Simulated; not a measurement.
# The AlAs/GaAs superlattice along [001]: levels across the interface, part 2 of 4

Wanted: how the levels line up in the AlAs/GaAs superlattice along [001].

DFT, LDA, plane-wave PAW, default files, scalar-relativistic.

So far: The starting structure; Relaxation.

## Step 3: Layer-resolved bands, DOS and potential

The main run: states along the in-plane path, weighed by the side they lie on, with the projected DOS and the planar potential.

File input.yaml:

```yaml
crystal:
  lattice:
    - [4.0027900669, 0.0, 0.0]
    - [0.0, 4.0027900669, 0.0]
    - [0.0, 0.0, 22.2675857311]
  atoms:
    - { symbol: Al, position: [0.0, 0.0, -0.0004810362] }
    - { symbol: As, position: [0.5, 0.0, 0.0622639821] }
    - { symbol: Al, position: [0.5, 0.5, 0.1250447078] }
    - { symbol: As, position: [0.0, 0.5, 0.1878292952] }
    - { symbol: Al, position: [0.0, 0.0, 0.2506135873] }
    - { symbol: As, position: [0.5, 0.0, 0.3133920897] }
    - { symbol: Al, position: [0.5, 0.5, 0.3761354435] }
    - { symbol: As, position: [0.0, 0.5, 0.4386846326] }
    - { symbol: Ga, position: [0.0, 0.0, 0.5011605947] }
    - { symbol: As, position: [0.5, 0.0, 0.563407821] }
    - { symbol: Ga, position: [0.5, 0.5, 0.6256064036] }
    - { symbol: As, position: [0.0, 0.5, 0.6878309609] }
    - { symbol: Ga, position: [0.0, 0.0, 0.7500561619] }
    - { symbol: As, position: [0.5, 0.0, 0.8122549567] }
    - { symbol: Ga, position: [0.5, 0.5, 0.8745013062] }
    - { symbol: As, position: [0.0, 0.5, 0.9369738462] }
kpoints:
  mp_grid: { grid: [6, 6, 2] }
scf:
  occupations: { method: fermi_dirac, width: 0.02 }
  n_extra_bands: 19
hamiltonian:
  xc: lda
  pseudopotentials: { kind: paw }
output:
  forces: true
  stress: true
  write_potential: true
  volumetric_format: []
  efg: { contact_densities: true }
  dos:
    projected: true
    de: 0.05
    e_range: [-30, 12]
    nscf_kmesh: { grid: [10, 10, 2] }
    method: { smearing: { sigma: 0.1, scheme: gaussian } }
  eigenstates:
    kpoints:
      - [0.5, 0.5, 0.0]
      - [0.46428571, 0.46428571, 0.0]
      - [0.42857143, 0.42857143, 0.0]
      - [0.39285714, 0.39285714, 0.0]
      - [0.35714286, 0.35714286, 0.0]
      - [0.32142857, 0.32142857, 0.0]
      # [... 26 more points ...]
      - [0.5, 0.4, 0.0]
      - [0.5, 0.45, 0.0]
    e_range: [-8.0, 6.0]
    unfold:
      supercell_matrix: [[1, 0, 0], [0, 1, 0], [0, 0, 1]]
      layers: { axis: 3, edges: [0.12775, 0.31033, 0.62791, 0.81033] }
```

Command:

```
$ dft run input.yaml --threads 4 --pin off --max-ram 10240MiB --backend cpu --events-out ev --progress --plain --runs-dir out
```

Numbers of over 12 decimals in the logs are rounded to 6 here.

Output:

```text
Warning: the atoms were moved onto the symmetric positions of the space group found under crystal.symmetry.tolerance 1.0e-5 (fractional; no operation is sought that the atoms, as they stand in a round, miss by more than twice it, and no atom is moved by as much as it), and the run uses the moved positions. Before a round's move an operation carried an atom to 1.10e-4 Å from where it should land, the largest such dist [...]
[...]
Crystal: 16 atoms, lattice volume = 356.779 Å³
Basis set: ecut = 420 eV, 6987 PW (Γ)
Bands: 111, of which v1, the nominal top of the filled ones, is band 92 counted from 1 (91 counted from 0)
Symmetry: 8 space group operations
[...]
k-points: 20 of 72
[...]
SCF iter   1: F=—  HF=-55075.091862 eV  |F-HF|=—  |Δ(HF+E_count)|=         —  Δρ=4.52e-3  dr2=4.48e-2  ethr=1.77e-3  ⟨swp⟩=6.2  Hψ=8234  notcnv=0  defer=37
[...]
SCF iter   8: F=-55075.072354 eV  HF=-55075.072354 eV  |F-HF|=9.12e-8  |Δ(HF+E_count)|=   4.63e-8  Δρ=3.69e-6  dr2=5.07e-8  ethr=5.43e-11  ⟨swp⟩=14.2  Hψ=18005  notcnv=0
SCF 1 converged in 8 iterations: F = -55075.072354 eV  dr2 = 5.07e-8
[...]
NSCF: frozen V_eff on 42 k-points
[...]
SCF converged after 8 iterations
Free energy (F): -55075.072354 eV
[...]
Internal energy: -55075.072354 eV  (E = F + TS)
E sigma→0 (E₀):  -55075.072354 eV
Fermi energy:    7.743728 eV
[...]
--- Forces (eV/Å), atoms counted from 1 ---
  atom   1  Al     0.00000000    -0.00000000    -0.00094044
  atom   2  As    -0.00000000    -0.00000000     0.00059237
  atom   3  Al     0.00000000    -0.00000000     0.00055879
  atom   4  As    -0.00000000    -0.00000000     0.00000000
  atom   5  Al     0.00000000     0.00000000    -0.00055879
  atom   6  As    -0.00000000     0.00000000    -0.00059237
  atom   7  Al     0.00000000     0.00000000     0.00094044
  atom   8  As    -0.00000000    -0.00000000     0.00153068
  atom   9  Ga     0.00000000     0.00000000    -0.00004283
  atom  10  As    -0.00000000     0.00000000    -0.00052969
  atom  11  Ga     0.00000000     0.00000000    -0.00033646
  atom  12  As    -0.00000000     0.00000000     0.00000000
  atom  13  Ga     0.00000000    -0.00000000     0.00033646
  atom  14  As    -0.00000000     0.00000000     0.00052969
  atom  15  Ga     0.00000000     0.00000000     0.00004283
  atom  16  As    -0.00000000     0.00000000    -0.00153068
  max |Σ_I F_I| component: 1.13e-15 eV/Å
--- Stress (GPa, compression-positive) ---
       -0.769376       0.000000       0.000000
        0.000000      -0.769376       0.000000
        0.000000       0.000000       0.002776
  P = ⅓ Tr σ = -0.5120 GPa (-5.120 kbar)
--- PAW observables at the nuclei: V_zz in 10²¹ V/m², potentials from the cell's mean, atoms counted from 1 ---
  atom   1  Al V_zz =    -0.187136   η = 0.8267   by run symmetry: allowed
            electrostatic potential = -1228.769584 V   contact ρ = 9985.221572 e/Å³
  atom   2  As V_zz =    -0.147536   η = 0.2025   by run symmetry: allowed
            electrostatic potential = -4514.198862 V   contact ρ = 234341.456916 e/Å³
  atom   3  Al V_zz =    +0.146627   η = 0.0007   by run symmetry: allowed
            electrostatic potential = -1228.700629 V   contact ρ = 9985.164614 e/Å³
  atom   4  As V_zz =    -0.045306   η = 0.0000   by run symmetry: allowed
            electrostatic potential = -4514.196031 V   contact ρ = 234341.311147 e/Å³
  atom   5  Al V_zz =    +0.146627   η = 0.0007   by run symmetry: allowed
            electrostatic potential = -1228.700629 V   contact ρ = 9985.164614 e/Å³
  atom   6  As V_zz =    -0.147536   η = 0.2025   by run symmetry: allowed
            electrostatic potential = -4514.198862 V   contact ρ = 234341.456916 e/Å³
  atom   7  Al V_zz =    -0.187136   η = 0.8267   by run symmetry: allowed
            electrostatic potential = -1228.769584 V   contact ρ = 9985.221572 e/Å³
  atom   8  As V_zz =    -4.837614   η = 0.9664   by run symmetry: allowed
            electrostatic potential = -4514.044415 V   contact ρ = 234344.362501 e/Å³
  atom   9  Ga V_zz =    +0.504636   η = 0.9338   by run symmetry: allowed
            electrostatic potential = -4130.109888 V   contact ρ = 186469.808460 e/Å³
  atom  10  As V_zz =    +0.184554   η = 0.7145   by run symmetry: allowed
            electrostatic potential = -4513.860172 V   contact ρ = 234347.664205 e/Å³
  atom  11  Ga V_zz =    +0.572385   η = 0.0423   by run symmetry: allowed
            electrostatic potential = -4130.135965 V   contact ρ = 186470.085927 e/Å³
  atom  12  As V_zz =    -0.064957   η = 0.0000   by run symmetry: allowed
            electrostatic potential = -4513.862932 V   contact ρ = 234347.802016 e/Å³
  atom  13  Ga V_zz =    +0.572385   η = 0.0423   by run symmetry: allowed
            electrostatic potential = -4130.135965 V   contact ρ = 186470.085927 e/Å³
  atom  14  As V_zz =    +0.184554   η = 0.7145   by run symmetry: allowed
            electrostatic potential = -4513.860172 V   contact ρ = 234347.664205 e/Å³
  atom  15  Ga V_zz =    +0.504636   η = 0.9338   by run symmetry: allowed
            electrostatic potential = -4130.109888 V   contact ρ = 186469.808460 e/Å³
  atom  16  As V_zz =    -4.837614   η = 0.9664   by run symmetry: allowed
            electrostatic potential = -4514.044415 V   contact ρ = 234344.362501 e/Å³
--- Band table (eV; the first three rows and the last of 20) ---
  k-point 0: bands = [... 88 lower, 6.5615, 7.2012, 7.2012, 7.2451, 8.2384, 8.3833, 8.5951, 8.7162, ... 15 higher]
  k-point 1: bands = [... 88 lower, 6.8413, 6.8413, 7.1256, 7.1256, 8.3342, 8.6058, 8.6664, 8.8685, ... 15 higher]
  k-point 2: bands = [... 88 lower, 6.5713, 6.7955, 6.8597, 7.1006, 8.7913, 9.1079, 9.1480, 9.2100, ... 15 higher]
  k-point 19: bands = [... 88 lower, 4.5974, 4.6090, 4.6191, 4.6367, 8.6472, 8.7070, 8.9767, 9.0087, ... 15 higher]
```

The job ended after 2.6 min (4 threads of Arm Neoverse V1, shared host; peak memory 1.9 GiB).

Reading the cycles: dr2 is the Hartree energy of the density residual (eV), the measure of convergence; HF is the Harris–Foulkes estimate of the energy, which meets the free energy F at convergence.

Numbers from this step:

```
free energy                                    : -55075.0724 eV
symmetry operations                            : 8
pressure                                       : -0.5120 GPa
gap on the k-mesh                              : 0.9933 eV
zero of energy                                 : valence-band maximum
share of occupied states in no projected shell : 0.0033 of the occupied states in the window
```

A(k,E), total over k along the path and E. Zero: valence-band maximum.

Values in eV⁻¹, 12 rows by 16 columns, each cell a mean:
```
 1.6  3.6  4.0  6.1  8.7  5.5  5.9  6.2  4.1  0.8  0.8  1.9  5.4  4.2  4.3  1.6
 5.9  4.5  5.9  3.9  5.6  6.8  4.6  5.2  3.7  3.6  4.2  5.0  5.4  4.8  2.7  5.8
 3.7  4.3  2.0  0.8  0.4  4.1  5.4  5.2  4.8  4.4  3.4  2.2  1.1  2.6  5.3  3.7
 1.3  0.5  0.2  0.1  0.2  0.5  2.3  1.1  0.4  0.3  0.5  0.7  0.2  0.2  0.3  1.4
 0.1  0.1  0.1  0.3  1.8  3.7  3.9  3.9  3.1  1.5  0.5  0.4  0.2  0.1  0.1  0.1
 0.2  0.2  1.2  4.7  5.1  4.9  4.3  4.1  4.9  7.4  9.2  8.9  4.0  0.7  0.2  0.2
 2.5  5.8  7.2  5.0  4.3  5.9  8.7  7.6  5.8  4.4  3.7  4.8  7.4  7.2  5.3  2.4
11.6  6.6  4.1  4.0  6.7  5.1  2.7  3.9  4.1  2.6  2.2  2.2  4.6  7.7  8.5 11.7
 2.3  3.8  4.3  4.9  2.2  2.1  2.0  2.0  2.2  2.5  1.3  0.3  0.3  0.8  2.5  2.2
 0.6  1.5  3.2  2.8  2.3  1.1  1.1  1.1  2.0  2.2  2.2  2.1  2.1  1.8  0.9  0.5
 3.8  3.8  3.3  2.3  1.9  1.6  1.4  1.5  2.1  3.3  4.0  4.2  4.4  4.5  4.1  3.8
 3.8  2.9  1.5  0.9  0.7  0.7  0.7  0.7  0.7  1.0  1.7  1.9  1.7  1.8  3.4  3.8
```
Columns: k along the path (Å⁻¹) from 0 to 2.68; rows upwards: E (eV) from -7.20 to 4.11.

A(k,E), AlAs middle over k along the path and E. Zero: valence-band maximum.

Ten even steps from '_' (0.01 eV⁻¹) to '@' (2.55 eV⁻¹), each cell a mean:
```
____--....::----**%%**==--------++##++..________..::**++==::..++..____
..--..::==--::******##--==++==++--::..______..____..--::::==..__==--..
==::::::--++**::..----**==----::====--::....::----====++==::::____..==
======--::--__....__::::====--====::..--++++==----::....==++--========
::::----::....________::::::--::::::--::::....______..____..==++::::::
----::....______________::------::..__________....______________------
____________________________..________________________________________
____________________________..________________________________________
____________________..::--::..::::::....______________________________
________________::--::::--++++++==========----::::..__________________
____________--====--==**--......::::::====**%%%%%%@@**--..____________
________--##++::::--::..--**####==++====++==----....++++****--________
==++**%%**::--==----++++**********--==..__....::======++----**@@##++==
@@%%%%++==--..__::====**--::....--++::--::::::..____..--%%**----++%%@@
++++--..::--==++++**==____________..--..::____..........__--**++++++++
__..::====----==--..__..::::::::::____--..::..________________......__
__________::::::__..::..__________::..__::__::________________________
______..----::::--::________________..--__::..::--------::..__________
++**##%%++====--::::::::::::::::::::::::++++++**--==++**##%%@@@@%%**++
==--....__________________________________....::::::::....______..--==
______________________________________________________________________
______________________________________________________________________
```
Columns: k along the path (Å⁻¹) from 0 to 2.68; rows upwards: E (eV) from -7.20 to 4.11.

A(k,E), GaAs middle over k along the path and E. Zero: valence-band maximum.

Ten even steps from '_' (0.02 eV⁻¹) to '@' (2.59 eV⁻¹), each cell a mean:
```
____--..__::--..==**----::------==****..____________::====::..++..____
..::..--==--::++==****----==--==--::________________....::==::..==--..
==::::::==++**----==##++--::--::--::....__________..--::--::::____::==
========::::__....__::##++--::--++--..----::::------..======++++++====
::::--::......__________++==========++======::____..::______..--::::::
......____________________--====..__________..::::::____________......
____________________________..________________________________________
__________________________..::..______________________________________
__________________..--==++++--++======::::____________________________
______________..==--::..::--------::--==========--::__________________
____________====--::--==::..........::--==**####%%@@##==::____________
________==##==::..::....--++****====----==--::::....--++++**==________
--==++%%++::--==--::====++======++----::____..::----====::--**%%##==--
@@@@%%++--::..__::----**==--::::--==::::..::::..____..--##==----++%%@@
**++--....--======**==____________..--....____............++**++++****
__..::====--::----..____::......::____--....__________________......__
______________::____....__________....__::____________________________
____________::......________________....__::__________________________
__________::....____....................::__::::______________________
______::==::........________________....::::::::============::________
++**##++==----::::::::::::......::::::::--==++++++++====++++##@@%%**++
==--....________________________________________________________..--==
```
Columns: k along the path (Å⁻¹) from 0 to 2.68; rows upwards: E (eV) from -7.20 to 4.11.

Peaks of A(k,E) at the labelled points: for each region the eleven nearest the zero at most, each over 6 % of that point's highest, less those above the energy where the solved bands run out; weight and spread sum the levels within three half widths or 0.3 eV, so near peaks share levels. Peaks of the spectral function, the first 40 of 83 rows:

| point | weight on | E (eV) | A (1/eV) | weight near the peak | rms spread of levels (eV) |
| --- | --- | --- | --- | --- | --- |
| M | total | -3.5 | 9.437 | 4 | 0.138 |
| M | total | -3.22 | 11.94 | 8 | 0.196 |
| M | total | -3.02 | 22.69 | 10 | 0.118 |
| M | total | -2.92 | 22.39 | 8 | 0.06 |
| M | total | -2.5 | 16.9 | 4 | 0.004 |
| M | total | 1.24 | 7.947 | 2 | 0.015 |
| M | total | 1.84 | 8.489 | 2 | 0 |
| M | total | 2.44 | 13.43 | 4 | 0.043 |
| M | total | 3.04 | 15.86 | 4 | 0.011 |
| M | AlAs middle | -3.5 | 1.945 | 0.698 | 0.134 |
| M | AlAs middle | -3.22 | 1.793 | 1.341 | 0.209 |
| M | AlAs middle | -3 | 3.873 | 1.705 | 0.112 |
| M | AlAs middle | -2.92 | 4.197 | 1.437 | 0.06 |
| M | AlAs middle | -2.5 | 3.296 | 0.784 | 0.003 |
| M | AlAs middle | 1.24 | 2.066 | 0.529 | 0.015 |
| M | AlAs middle | 1.84 | 1.343 | 0.312 | 0 |
| M | AlAs middle | 2.44 | 2.309 | 0.657 | 0.039 |
| M | AlAs middle | 3.04 | 3.063 | 0.767 | 0.011 |
| M | GaAs middle | -3.5 | 1.506 | 0.776 | 0.134 |
| M | GaAs middle | -3.22 | 2.628 | 1.591 | 0.181 |
| M | GaAs middle | -3.02 | 4.445 | 1.957 | 0.121 |
| M | GaAs middle | -2.5 | 2.852 | 0.671 | 0.003 |
| M | GaAs middle | 1.24 | 0.879 | 0.216 | 0.014 |
| M | GaAs middle | 1.84 | 1.692 | 0.404 | 0 |
| M | GaAs middle | 2.46 | 2.82 | 0.786 | 0.034 |
| M | GaAs middle | 3.02 | 2.857 | 0.72 | 0.011 |
| Γ | total | -2.36 | 17.07 | 6 | 0.121 |
| Γ | total | -1.68 | 20.22 | 6 | 0.042 |
| Γ | total | -0.72 | 14.16 | 4 | 0.032 |
| Γ | total | -0.04 | 11.52 | 3 | 0.021 |
| Γ | total | 1 | 5.568 | 2 | 0.072 |
| Γ | total | 1.14 | 5.969 | 3 | 0.146 |
| Γ | total | 1.36 | 6.434 | 3 | 0.138 |
| Γ | total | 1.46 | 6.359 | 3 | 0.158 |
| Γ | total | 1.74 | 5.611 | 4 | 0.212 |
| Γ | total | 1.98 | 9.018 | 3 | 0.12 |
| Γ | total | 2.32 | 8.15 | 2 | 0.026 |
| Γ | AlAs middle | -2.6 | 1.262 | 1.109 | 0.103 |
| Γ | AlAs middle | -2.36 | 3.694 | 1.109 | 0.103 |
| Γ | AlAs middle | -1.68 | 3.983 | 1.178 | 0.04 |

The DOS has structure finer than the step of the table below, so its rows give means over 1 eV, whole bins alone (the curve runs from -16.7 to 3.92 eV). Peaks (eV: height): total -14.7: 147; As 4p -5.5: 6.02, -3.5: 6.49, -2.4: 8.86, -1.6: 8.90; As 4s -10.6: 9.05, 2.5: 1.47; Ga 4p -3.5: 1.85, -2.4: 2.13, -2.1: 1.98, 2.5: 2.18; Al 3p -10.6: 1.81, -2.4: 2.09, 2.5: 2.56, 3.0: 2.22.

The DOS by E, zero at the valence-band maximum; means over each step; 7 of 8 lines; values in states/eV/cell:

| E (eV) | total | As 4p | As 4s | Ga 4p | Al 3p | Ga 4s | Al 3s |
| --- | --- | --- | --- | --- | --- | --- | --- |
| -16 | 0 | 0 | 0 | 0 | 0 | 0 | 0 |
| -15 | 39.3 | 0.132 | 0.246 | 0.0413 | 0.00593 | 0.0101 | 0.00172 |
| -14 | 0.683 | 0.00138 | 1.1e-4 | 1.0e-4 | 2.2e-5 | 1.1e-5 | 0 |
| -13 | 0.103 | 0.00141 | 0.0573 | 0.00467 | 0.00175 | 0.0328 | 0.00377 |
| -12 | 2.69 | 0.0836 | 1.47 | 0.255 | 0.189 | 0.387 | 0.263 |
| -11 | 9.07 | 0.218 | 5.65 | 0.887 | 1.10 | 0.560 | 0.479 |
| -10 | 4.14 | 0.0333 | 2.87 | 0.550 | 0.459 | 0.0760 | 0.0515 |
| -9 | 0 | 0 | 0 | 0 | 0 | 0 | 0 |
| -8 | 0 | 0 | 0 | 0 | 0 | 0 | 0 |
| -7 | 0.869 | 0.377 | 0.0198 | 0.0271 | 0.00642 | 0.428 | 0.00416 |
| -6 | 6.83 | 3.17 | 0.321 | 0.368 | 0.226 | 2.00 | 0.696 |
| -5 | 5.27 | 2.75 | 0.392 | 0.150 | 0.319 | 0.368 | 1.26 |
| -4 | 4.25 | 2.41 | 0.255 | 0.567 | 0.529 | 0.201 | 0.254 |
| -3 | 9.58 | 5.75 | 0.238 | 1.57 | 1.43 | 0.238 | 0.278 |
| -2 | 12.3 | 8.12 | 0.150 | 1.81 | 1.77 | 0.161 | 0.178 |
| -1 | 7.88 | 5.80 | 0.0499 | 1.05 | 0.790 | 0.0519 | 0.0521 |
| 0 | 1.02 | 0.829 | 0.00335 | 0.115 | 0.0481 | 0.00260 | 0.00405 |
| 1 | 0.478 | 0.0445 | 0.0915 | 0.0738 | 0.145 | 0.0602 | 0.0210 |
| 2 | 6.67 | 1.35 | 0.861 | 1.13 | 1.24 | 0.949 | 0.476 |
| 3 | 9.98 | 2.30 | 1.01 | 1.50 | 1.85 | 0.890 | 1.21 |

[end of part 2 of 4]

[Logs are printed without paths, hosts, clocks, repeated set-up lines and the standing remarks that a program may print on its own settings, such as how far it seeks lower states.]

[Hosts, paths, dates, database ids (printed as entryN), source tags and the programs' standing remarks are cut or masked in the printed files.]

[Maps of the electrostatic potential energy from the program leave out the sawtooth potential of an applied field or a dipole correction, so their vacuum need not be flat; work functions include it.]
